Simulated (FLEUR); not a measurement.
## Magnetic state of Mn3Si from several starts

Aim: find out whether Mn3Si carries moments, and which collinear order costs least.

Program: FLEUR MaX-R8.1. Level of theory: PBE; all-electron FLAPW, Dirac cores, scalar-relativistic bands. Results are calculated unless marked as measured.

## 1. Starting point

It takes space group Fm-3m (No. 225, cubic). The conventional cell has a = 5.722 Å, b = 5.722 Å, c = 5.722 Å, α = 90.00°, β = 90.00°, γ = 90.00°. Nearest to Mn lie 8 Mn at 2.48 Å and 6 Si at 2.86 Å. Nearest to Mn lie 4 Si at 2.48 Å and 4 Mn at 2.48 Å. Si has 14 Mn at 2.48 to 2.86 Å nearest. Farther neighbours are not listed.

## 2. Start 1: ferro +++

The parallel start is the test of whether parallel moments hold.

inpgen writes inp.xml from crystal.txt; cutoffs, mixing, functional, smearing and local orbitals are then set in the file. The k list default-1 (kpts.xml, not shown) is a Γ-centred 10×10×10 mesh; where the ranks do not divide the number of points, some are split in two of half the weight.

File inp.xml:

```
<?xml version="1.0" encoding="UTF-8" standalone="no"?>
<fleurInput fleurInputVersion="0.39">
   <comment>
      Mn3Si
   </comment>
   <calculationSetup>
      <cutoffs Kmax="3.6" Gmax="10.8" GmaxXC="10.8" numbands="0"/>
      <scfLoop itmax="90" minDistance="0.00002" maxIterBroyd="15" imix="Anderson" alpha="0.05" precondParam="0.0" spinf="2.0" sdNocoIR="T"/>
      <coreElectrons ctail="T" frcor="F" kcrel="0" coretail_lmax="0"/>
      <xcFunctional name="pbe" relativisticCorrections="F"/>
      <magnetism jspins="2"/>
      <soc l_soc="F" theta="0.0" phi="0.0" spav="F"/>
      <expertModes spex="0" secvar="F"/>
      <geometryOptimization l_f="F" forcealpha="1.0" forcemix="BFGS" epsdisp="0.00001" epsforce="0.00001"/>
      <ldaU l_linMix="F" mixParam="0.05" spinf="1.0"/>
   </calculationSetup>
   <cell>
      <bzIntegration valenceElectrons="49.0" mode="hist" fermiSmearingEnergy="0.00367493">
         <kPointListSelection listName="default-1"/>
         <xi:include xmlns:xi="http://www.w3.org/2001/XInclude" href="kpts.xml"> </xi:include>
      </bzIntegration>
      <xi:include xmlns:xi="http://www.w3.org/2001/XInclude" href="sym.xml"> </xi:include>
      <bulkLattice scale="1.0">
         <bravaisMatrix>
            <row-1>    0.0000000000000000     5.4065064424806000     5.4065064424806000</row-1>
            <row-2>    5.4065064424806000     0.0000000000000000     5.4065064424806000</row-2>
            <row-3>    5.4065064424806000     5.4065064424806000     0.0000000000000000</row-3>
         </bravaisMatrix>
      </bulkLattice>
   </cell>
   <atomSpecies>
      <species name="Manganese 3.500" element="Mn" atomicNumber="25">
         <mtSphere radius="2.28" gridPoints="753" logIncrement="0.016"/>
         <atomicCutoffs lmax="8" lnonsphr="6"/>
         <electronConfig flipSpins="F">
            <coreConfig>(1s1/2) (2s1/2) (2p1/2) (2p3/2)</coreConfig>
            <valenceConfig>(3s1/2) (3p1/2) (3p3/2) (4s1/2) (3d3/2) (3d5/2)</valenceConfig>
            <stateOccupation state="(3d3/2)" spinUp="1.25" spinDown="0.75"/>
            <stateOccupation state="(3d5/2)" spinUp="3.0" spinDown="0.0"/>
         </electronConfig>
         <energyParameters s="4" p="4" d="3" f="4"/>
         <lo type="SCLO" l="0" n="3" eDeriv="0"/>
         <lo type="SCLO" l="1" n="3" eDeriv="0"/>
      </species>
      <species name="Silicon (Si)" element="Si" atomicNumber="14">
         <mtSphere radius="2.28" gridPoints="753" logIncrement="0.015"/>
         <atomicCutoffs lmax="8" lnonsphr="6"/>
         <electronConfig flipSpins="F">
            <coreConfig>(1s1/2) (2s1/2) (2p1/2) (2p3/2)</coreConfig>
            <valenceConfig>(3s1/2) (3p1/2) (3p3/2)</valenceConfig>
            <stateOccupation state="(3p1/2)" spinUp="0.333333" spinDown="0.333333"/>
            <stateOccupation state="(3p3/2)" spinUp="0.666667" spinDown="0.666667"/>
         </electronConfig>
         <energyParameters s="3" p="3" d="3" f="4"/>
      </species>
   </atomSpecies>
   <atomGroups>
      <atomGroup species="Manganese 3.500">
         <relPos label="                   1">1.000/2.000 1.000/2.000 1.000/2.000</relPos>
         <force calculate="T" relaxXYZ="TTT"/>
      </atomGroup>
      <atomGroup species="Manganese 3.500">
         <relPos label="                   2">1.000/4.000 1.000/4.000 1.000/4.000</relPos>
         <relPos label="                   3">-1.000/4.000 -1.000/4.000 -1.000/4.000</relPos>
         <force calculate="T" relaxXYZ="TTT"/>
      </atomGroup>
      <atomGroup species="Silicon (Si)">
         <relPos label="                   4">.0000000000 .0000000000 .0000000000</relPos>
         <force calculate="T" relaxXYZ="TTT"/>
      </atomGroup>
   </atomGroups>
   <output dos="F" band="F" slice="F">
      <bandDOS minEnergy="-.5*Htr" maxEnergy="0.5*Htr" sigma="0.015" storeEVData="T"/>
      <plotting iplot="0" polar="F">
         <plot TwoD="T" vec1="  1.0  0.0  0.0" vec2="  0.0  1.0  0.0" vec3="  0.0  0.0  1.0" zero="  0.0  0.0  0.0" file="plot"/>
      </plotting>
      <moessbauerParams electricFieldGradient="F" isomerShift="F" coreHyperfine="F" valenceHyperfine="F"/>
   </output>
</fleurInput>
```

File crystal.txt:

```
Mn3Si
&input film=F cartesian=F /
0.00000000000  2.86100000000  2.86100000000
2.86100000000  0.00000000000  2.86100000000
2.86100000000  2.86100000000  0.00000000000
1.8897261246
1.0 1.0 1.0

4
25 0.50000000000  0.50000000000  0.50000000000 : 3.500
25 0.25000000000  0.25000000000  0.25000000000 : 3.500
25 0.75000000000  0.75000000000  0.75000000000 : 3.500
14 0.00000000000  0.00000000000  0.00000000000

&kpt div1=10 div2=10 div3=10 gamma=T /
```

Launch:

```
$ OMP_NUM_THREADS=1 inpgen -f crystal.txt > inpgen.log  # inp.xml is then edited as shown
$ OMP_NUM_THREADS=1 mpirun -n 4 fleur_MPI > fleur.log
```

Output:

```text
Welcome to FLEUR        (www.flapw.de)
      MaX-Release 8.1          (www.max-centre.eu)

 ========== k-point set info ==========
 Selected k-point list: default-1
 k-point list type: mesh
 0 x 0 x 0
 Number of k points: 48

 ------------Calculation Setup---------------------------
 Number of MPI-tasks      :            4
 Number of PE/node        :            4
 Number of OMP-threads    :            1
 k-points in parallel     :            4
 pe's per k-point         :            1
 No of k-point loops      :           12
 Eigenvalue solver        :       lapack
 Number of basis functions:          286
 Approximate size of matrices (H+S) per k-point:         0.001 GB
 --------------------------------------------------------
 Iteration:     1   Distance:      23.59559043 me/bohr^3
 Iteration:     2   Distance:      22.51836769 me/bohr^3
 Iteration:     3   Distance:      20.93862516 me/bohr^3
 Iteration:     4   Distance:       9.22311924 me/bohr^3
 Iteration:     5   Distance:      11.81331455 me/bohr^3
 Iteration:     6   Distance:      11.27869538 me/bohr^3
 Iteration:     7   Distance:      18.04621570 me/bohr^3
 Iteration:     8   Distance:      56.76945478 me/bohr^3
 Iteration:     9   Distance:      56.25938258 me/bohr^3
 Iteration:    10   Distance:      12.91448820 me/bohr^3
[... 45 iterations left out ...]
 Iteration:    56   Distance:       0.00500731 me/bohr^3
 Iteration:    57   Distance:       0.00466873 me/bohr^3
 Iteration:    58   Distance:       0.00451556 me/bohr^3
 Iteration:    59   Distance:       0.00417449 me/bohr^3
 Iteration:    60   Distance:       0.00150761 me/bohr^3
 Iteration:    61   Distance:       0.00053403 me/bohr^3
 Iteration:    62   Distance:       0.00010281 me/bohr^3
 Iteration:    63   Distance:       0.00018008 me/bohr^3
 Iteration:    64   Distance:       0.00002847 me/bohr^3
 Iteration:    65   Distance:       0.00001194 me/bohr^3

 ********************************************************************
 Run finished successfully
 Stop message:
   all done
 ********************************************************************

--- out.xml (last complete iteration) ---
<iteration numberForCurrentRun="   65" overallNumber="   65">
         [... left out ...]
         <bandgap value="0.0039025518" units="eV"/>
         <sumValenceSingleParticleEnergies value="-31.8729051362" units="Htr"/>
         <FermiEnergy value="0.4062779472" units="Htr"/>
         <valenceDensity>
            <mtCharges spin="1">
               <mtCharge atomType="1" total="8.1915681" s="1.1879061" p="3.1840802" d="3.8006353" f="0.0160174"/>
               <mtCharge atomType="2" total="6.5097607" s="1.1512637" p="3.1707426" d="2.1721765" f="0.0122502"/>
               <mtCharge atomType="3" total="1.3155938" s="0.4969731" p="0.6875824" d="0.1131684" f="0.0142045"/>
            </mtCharges>
            <mtCharges spin="2">
               <mtCharge atomType="1" total="5.5683631" s="1.1588425" p="3.1626113" d="1.2260343" f="0.0170076"/>
               <mtCharge atomType="2" total="7.3396405" s="1.1601531" p="3.1849269" d="2.9836611" f="0.0089397"/>
               <mtCharge atomType="3" total="1.2743235" s="0.4709156" p="0.6563096" d="0.1268544" f="0.0161808"/>
            </mtCharges>
            <spinDependentCharge spin="1" total="25.0143930" interstitial="2.4877098" mtSpheres="22.5266832"/>
            <spinDependentCharge spin="2" total="23.9856070" interstitial="2.4636393" mtSpheres="21.5219676"/>
            <totalCharge value="49.0000000000"/>
         </valenceDensity>
         [... left out ...]
         <allElectronCharges>
            <spinDependentCharge spin="1" total="45.0143930" interstitial="2.4881340" mtSpheres="42.5262591"/>
            <spinDependentCharge spin="2" total="43.9856070" interstitial="2.4640620" mtSpheres="41.5215450"/>
            <totalCharge value="88.9999999887"/>
         </allElectronCharges>
         <magneticMomentsInMTSpheres units="muBohr">
            <globalMagMoment atomType="1" vec="0.00000   0.00000   2.62320"/>
            <localMagMoment atomType="1" vec="0.00000   0.00000   2.62320"/>
            <globalMagMoment atomType="2" vec="0.00000   0.00000  -0.82988"/>
            <localMagMoment atomType="2" vec="0.00000   0.00000  -0.82988"/>
            <globalMagMoment atomType="3" vec="0.00000   0.00000   0.04127"/>
            <localMagMoment atomType="3" vec="0.00000   0.00000   0.04127"/>
         </magneticMomentsInMTSpheres>
         <moessbauerParams unitsHFF="kG" unitsIS="e/bohr^3" unitsEFG="Htr/bohr^2">
         </moessbauerParams>
         <totalEnergy value="    -3766.0451740789" units="Htr">
            <sumOfEigenvalues value="    -2167.0322003981">
               <coreElectrons value="-2135.1592952619"/>
               <valenceElectrons value="-31.8729051362"/>
            </sumOfEigenvalues>
            <densityCoulombPotentialIntegral value="-5746.8907695634"/>
            <densityEffectivePotentialIntegral value="-5977.5651868829"/>
            <chargeDenXCDenIntegral value="-177.8806155046"/>
            <FockExchangeEnergyValence value="0.0000000000"/>
            <FockExchangeEnergyCore value="0.0000000000"/>
            <atomTypeDependentContributions atomType="1">
               <electronNucleiInteractionDifferentMTs value="1380.6051116884"/>
               <MadelungTerm value="-11.0827899243"/>
            </atomTypeDependentContributions>
            <atomTypeDependentContributions atomType="2">
               <electronNucleiInteractionDifferentMTs value="2762.0770647064"/>
               <MadelungTerm value="-21.2777051075"/>
            </atomTypeDependentContributions>
            <atomTypeDependentContributions atomType="3">
               <electronNucleiInteractionDifferentMTs value="343.5745378935"/>
               <MadelungTerm value="-6.6349509572"/>
            </atomTypeDependentContributions>
            <tkbTimesEntropy value="0.0035170538"/>
            <freeEnergy value="-3766.0486911327"/>
            <extrapolationTo0K value="-3766.0469326058"/>
         </totalEnergy>
         <densityConvergence units="me/bohr^3">
            <chargeDensity spin="1" distance="0.0000073492"/>
            <chargeDensity spin="2" distance="0.0000077881"/>
            <overallChargeDensity distance="0.0000093124"/>
            <spinDensity distance="0.0000119419"/>
         </densityConvergence>
      </iteration>
```

Run time: 71 s. Hardware: 4 MPI ranks of Arm Neoverse V1, shared host; peak memory 0.23 GiB.

Spin moment in the muffin-tin sphere by atom:

| atom | spin moment in the muffin-tin sphere (μB) |
| --- | --- |
| Mn1 | 2.62 |
| Mn2 | -0.83 |
| Mn3 | -0.83 |
| Si4 | 0.04 |

Numbers from this step:

```
free energy                                                       : -102479.4056 eV
program's band gap on this mesh (in a metal only a level spacing) : 0.003903 eV
magnetization                                                     : 1.029 μB
final state                                                       : ferrimagnetic
```

The typed pattern was not kept: a seeded moment turned or collapsed.

After 65 cycles the largest moment stands at 2.62 μB.

## 3. Run 2 (antiferro q=(0,1/2,1/2) +-+--+)

Another pattern of signs weighs the neighbour shells otherwise.

The cell is doubled to 8 atoms to hold this order. The mesh is halved along the doubled vector, so that both cells sample the same points. The k list default-1 (kpts.xml, not shown) is a Γ-centred 10×5×10 mesh.

Changes to inp.xml since step 2:

```diff
@@ -17,3 +17,3 @@
    <cell>
-      <bzIntegration valenceElectrons="49.0" mode="hist" fermiSmearingEnergy="0.00367493">
+      <bzIntegration valenceElectrons="98.0" mode="hist" fermiSmearingEnergy="0.00367493">
          <kPointListSelection listName="default-1"/>
@@ -25,4 +25,4 @@
             <row-1>    0.0000000000000000     5.4065064424806000     5.4065064424806000</row-1>
-            <row-2>    5.4065064424806000     0.0000000000000000     5.4065064424806000</row-2>
-            <row-3>    5.4065064424806000     5.4065064424806000     0.0000000000000000</row-3>
+            <row-2>   10.8130128849611999     0.0000000000000000    10.8130128849611999</row-2>
+            <row-3>   10.8130128849611999     5.4065064424806000     5.4065064424806000</row-3>
          </bravaisMatrix>
@@ -39,2 +39,15 @@
             <stateOccupation state="(3d5/2)" spinUp="3.0" spinDown="0.0"/>
+         </electronConfig>
+         <energyParameters s="4" p="4" d="3" f="4"/>
+         <lo type="SCLO" l="0" n="3" eDeriv="0"/>
+         <lo type="SCLO" l="1" n="3" eDeriv="0"/>
+      </species>
+      <species name="Manganese -3.500" element="Mn" atomicNumber="25">
+         <mtSphere radius="2.28" gridPoints="753" logIncrement="0.016"/>
+         <atomicCutoffs lmax="8" lnonsphr="6"/>
+         <electronConfig flipSpins="F">
+            <coreConfig>(1s1/2) (2s1/2) (2p1/2) (2p3/2)</coreConfig>
+            <valenceConfig>(3s1/2) (3p1/2) (3p3/2) (4s1/2) (3d3/2) (3d5/2)</valenceConfig>
+            <stateOccupation state="(3d3/2)" spinUp="0.75" spinDown="1.25"/>
+            <stateOccupation state="(3d5/2)" spinUp="0.0" spinDown="3.0"/>
          </electronConfig>
@@ -58,3 +71,7 @@
       <atomGroup species="Manganese 3.500">
-         <relPos label="                   1">1.000/2.000 1.000/2.000 1.000/2.000</relPos>
+         <relPos label="                   1">1.000/2.000 .0000000000 1.000/2.000</relPos>
+         <force calculate="T" relaxXYZ="TTT"/>
+      </atomGroup>
+      <atomGroup species="Manganese -3.500">
+         <relPos label="                   2">1.000/2.000 1.000/2.000 1.000/2.000</relPos>
          <force calculate="T" relaxXYZ="TTT"/>
@@ -62,4 +79,9 @@
       <atomGroup species="Manganese 3.500">
-         <relPos label="                   2">1.000/4.000 1.000/4.000 1.000/4.000</relPos>
-         <relPos label="                   3">-1.000/4.000 -1.000/4.000 -1.000/4.000</relPos>
+         <relPos label="                   3">1.000/4.000 .0000000000 1.000/4.000</relPos>
+         <relPos label="                   6">-1.000/4.000 1.000/2.000 -1.000/4.000</relPos>
+         <force calculate="T" relaxXYZ="TTT"/>
+      </atomGroup>
+      <atomGroup species="Manganese -3.500">
+         <relPos label="                   4">1.000/4.000 1.000/2.000 1.000/4.000</relPos>
+         <relPos label="                   5">-1.000/4.000 .0000000000 -1.000/4.000</relPos>
          <force calculate="T" relaxXYZ="TTT"/>
@@ -67,3 +89,7 @@
       <atomGroup species="Silicon (Si)">
-         <relPos label="                   4">.0000000000 .0000000000 .0000000000</relPos>
+         <relPos label="                   7">.0000000000 .0000000000 .0000000000</relPos>
+         <force calculate="T" relaxXYZ="TTT"/>
+      </atomGroup>
+      <atomGroup species="Silicon (Si)">
+         <relPos label="                   8">.0000000000 1.000/2.000 .0000000000</relPos>
          <force calculate="T" relaxXYZ="TTT"/>
```

File crystal.txt:

```
Mn3Si
&input film=F cartesian=F /
0.00000000000  2.86100000000  2.86100000000
5.72200000000  0.00000000000  5.72200000000
5.72200000000  2.86100000000  2.86100000000
1.8897261246
1.0 1.0 1.0

8
25 0.50000000000  0.00000000000  0.50000000000 : 3.500
25 0.50000000000  0.50000000000  0.50000000000 : -3.500
25 0.25000000000  0.00000000000  0.25000000000 : 3.500
25 0.25000000000  0.50000000000  0.25000000000 : -3.500
25 0.75000000000  0.00000000000  0.75000000000 : -3.500
25 0.75000000000  0.50000000000  0.75000000000 : 3.500
14 0.00000000000  0.00000000000  0.00000000000
14 0.00000000000  0.50000000000  0.00000000000

&kpt div1=10 div2=5 div3=10 gamma=T /
```

Output:

```text
[banner, memory and clock lines left out]
Welcome to FLEUR        (www.flapw.de)
      MaX-Release 8.1          (www.max-centre.eu)

 ========== k-point set info ==========
 Selected k-point list: default-1
 k-point list type: mesh
 0 x 0 x 0
 Number of k points: 144

 [... set-up left out ...]
 Iteration:     1   Distance:      21.77502956 me/bohr^3
 Iteration:     2   Distance:      20.67031910 me/bohr^3
 Iteration:     3   Distance:      11.62624517 me/bohr^3
 Iteration:     4   Distance:       9.51101886 me/bohr^3
 Iteration:     5   Distance:       7.14823324 me/bohr^3
 Iteration:     6   Distance:       8.31788256 me/bohr^3
 Iteration:     7   Distance:      12.26378622 me/bohr^3
 Iteration:     8   Distance:       8.96920923 me/bohr^3
[... lines left out ...]
[... 25 iterations left out ...]
[... lines left out ...]
 Iteration:    40   Distance:       0.09762729 me/bohr^3
 Iteration:    41   Distance:       0.05580822 me/bohr^3
 Iteration:    42   Distance:       0.03891805 me/bohr^3
 Iteration:    43   Distance:       0.02680590 me/bohr^3
 Iteration:    44   Distance:       0.02624946 me/bohr^3
 Iteration:    45   Distance:       0.02558326 me/bohr^3

--- out.xml (last complete iteration) ---
<iteration numberForCurrentRun="   45" overallNumber="   45">
         [... left out ...]
         <bandgap value="0.0000000529" units="eV"/>
         <sumValenceSingleParticleEnergies value="-63.8290942237" units="Htr"/>
         <FermiEnergy value="0.3991776376" units="Htr"/>
         [... left out ...]
         <magneticMomentsInMTSpheres units="muBohr">
            <globalMagMoment atomType="1" vec="0.00000   0.00000   2.22811"/>
            <globalMagMoment atomType="2" vec="0.00000   0.00000  -2.22833"/>
            <globalMagMoment atomType="3" vec="0.00000   0.00000   0.01201"/>
            <globalMagMoment atomType="4" vec="0.00000   0.00000  -0.01170"/>
            <globalMagMoment atomType="5" vec="0.00000   0.00000  -0.00052"/>
            <globalMagMoment atomType="6" vec="0.00000   0.00000   0.00051"/>
         </magneticMomentsInMTSpheres>
         [... left out ...]
         <totalEnergy value="    -7532.0832837331" units="Htr">
            <sumOfEigenvalues value="    -4334.3976166836">
               <coreElectrons value="-4270.5685224599"/>
               <valenceElectrons value="-63.8290942237"/>
            </sumOfEigenvalues>
         [... left out ...]
            <freeEnergy value="-7532.0932850498"/>
            <extrapolationTo0K value="-7532.0882843915"/>
         </totalEnergy>
         <densityConvergence units="me/bohr^3">
            <chargeDensity spin="1" distance="0.0143904914"/>
            <chargeDensity spin="2" distance="0.0143699003"/>
            <overallChargeDensity distance="0.0131399220"/>
            <spinDensity distance="0.0255832563"/>
         </densityConvergence>
      </iteration>
```

The job ended after 21 min (4 MPI ranks; peak memory 0.94 GiB).

The run was cut off at its time limit.

After 45 cycles the density distance stands at 0.026 me/bohr³, still falling.

(Continued in part 2 of 3.)

[Logs and program files are shortened in this print: banners, set-up blocks, solver, clock and traceback lines can be left out without a mark of their own.]

[Logs are printed without paths, hosts, clocks, repeated set-up lines and the standing remarks that a program may print on its own settings, such as how far it seeks lower states.]

[Hosts, paths, dates, database ids (printed as entryN), source tags and the programs' standing remarks are cut or masked in the printed files.]

[Where a cell is said to come from a database of computed structures, the database is the Materials Project.]
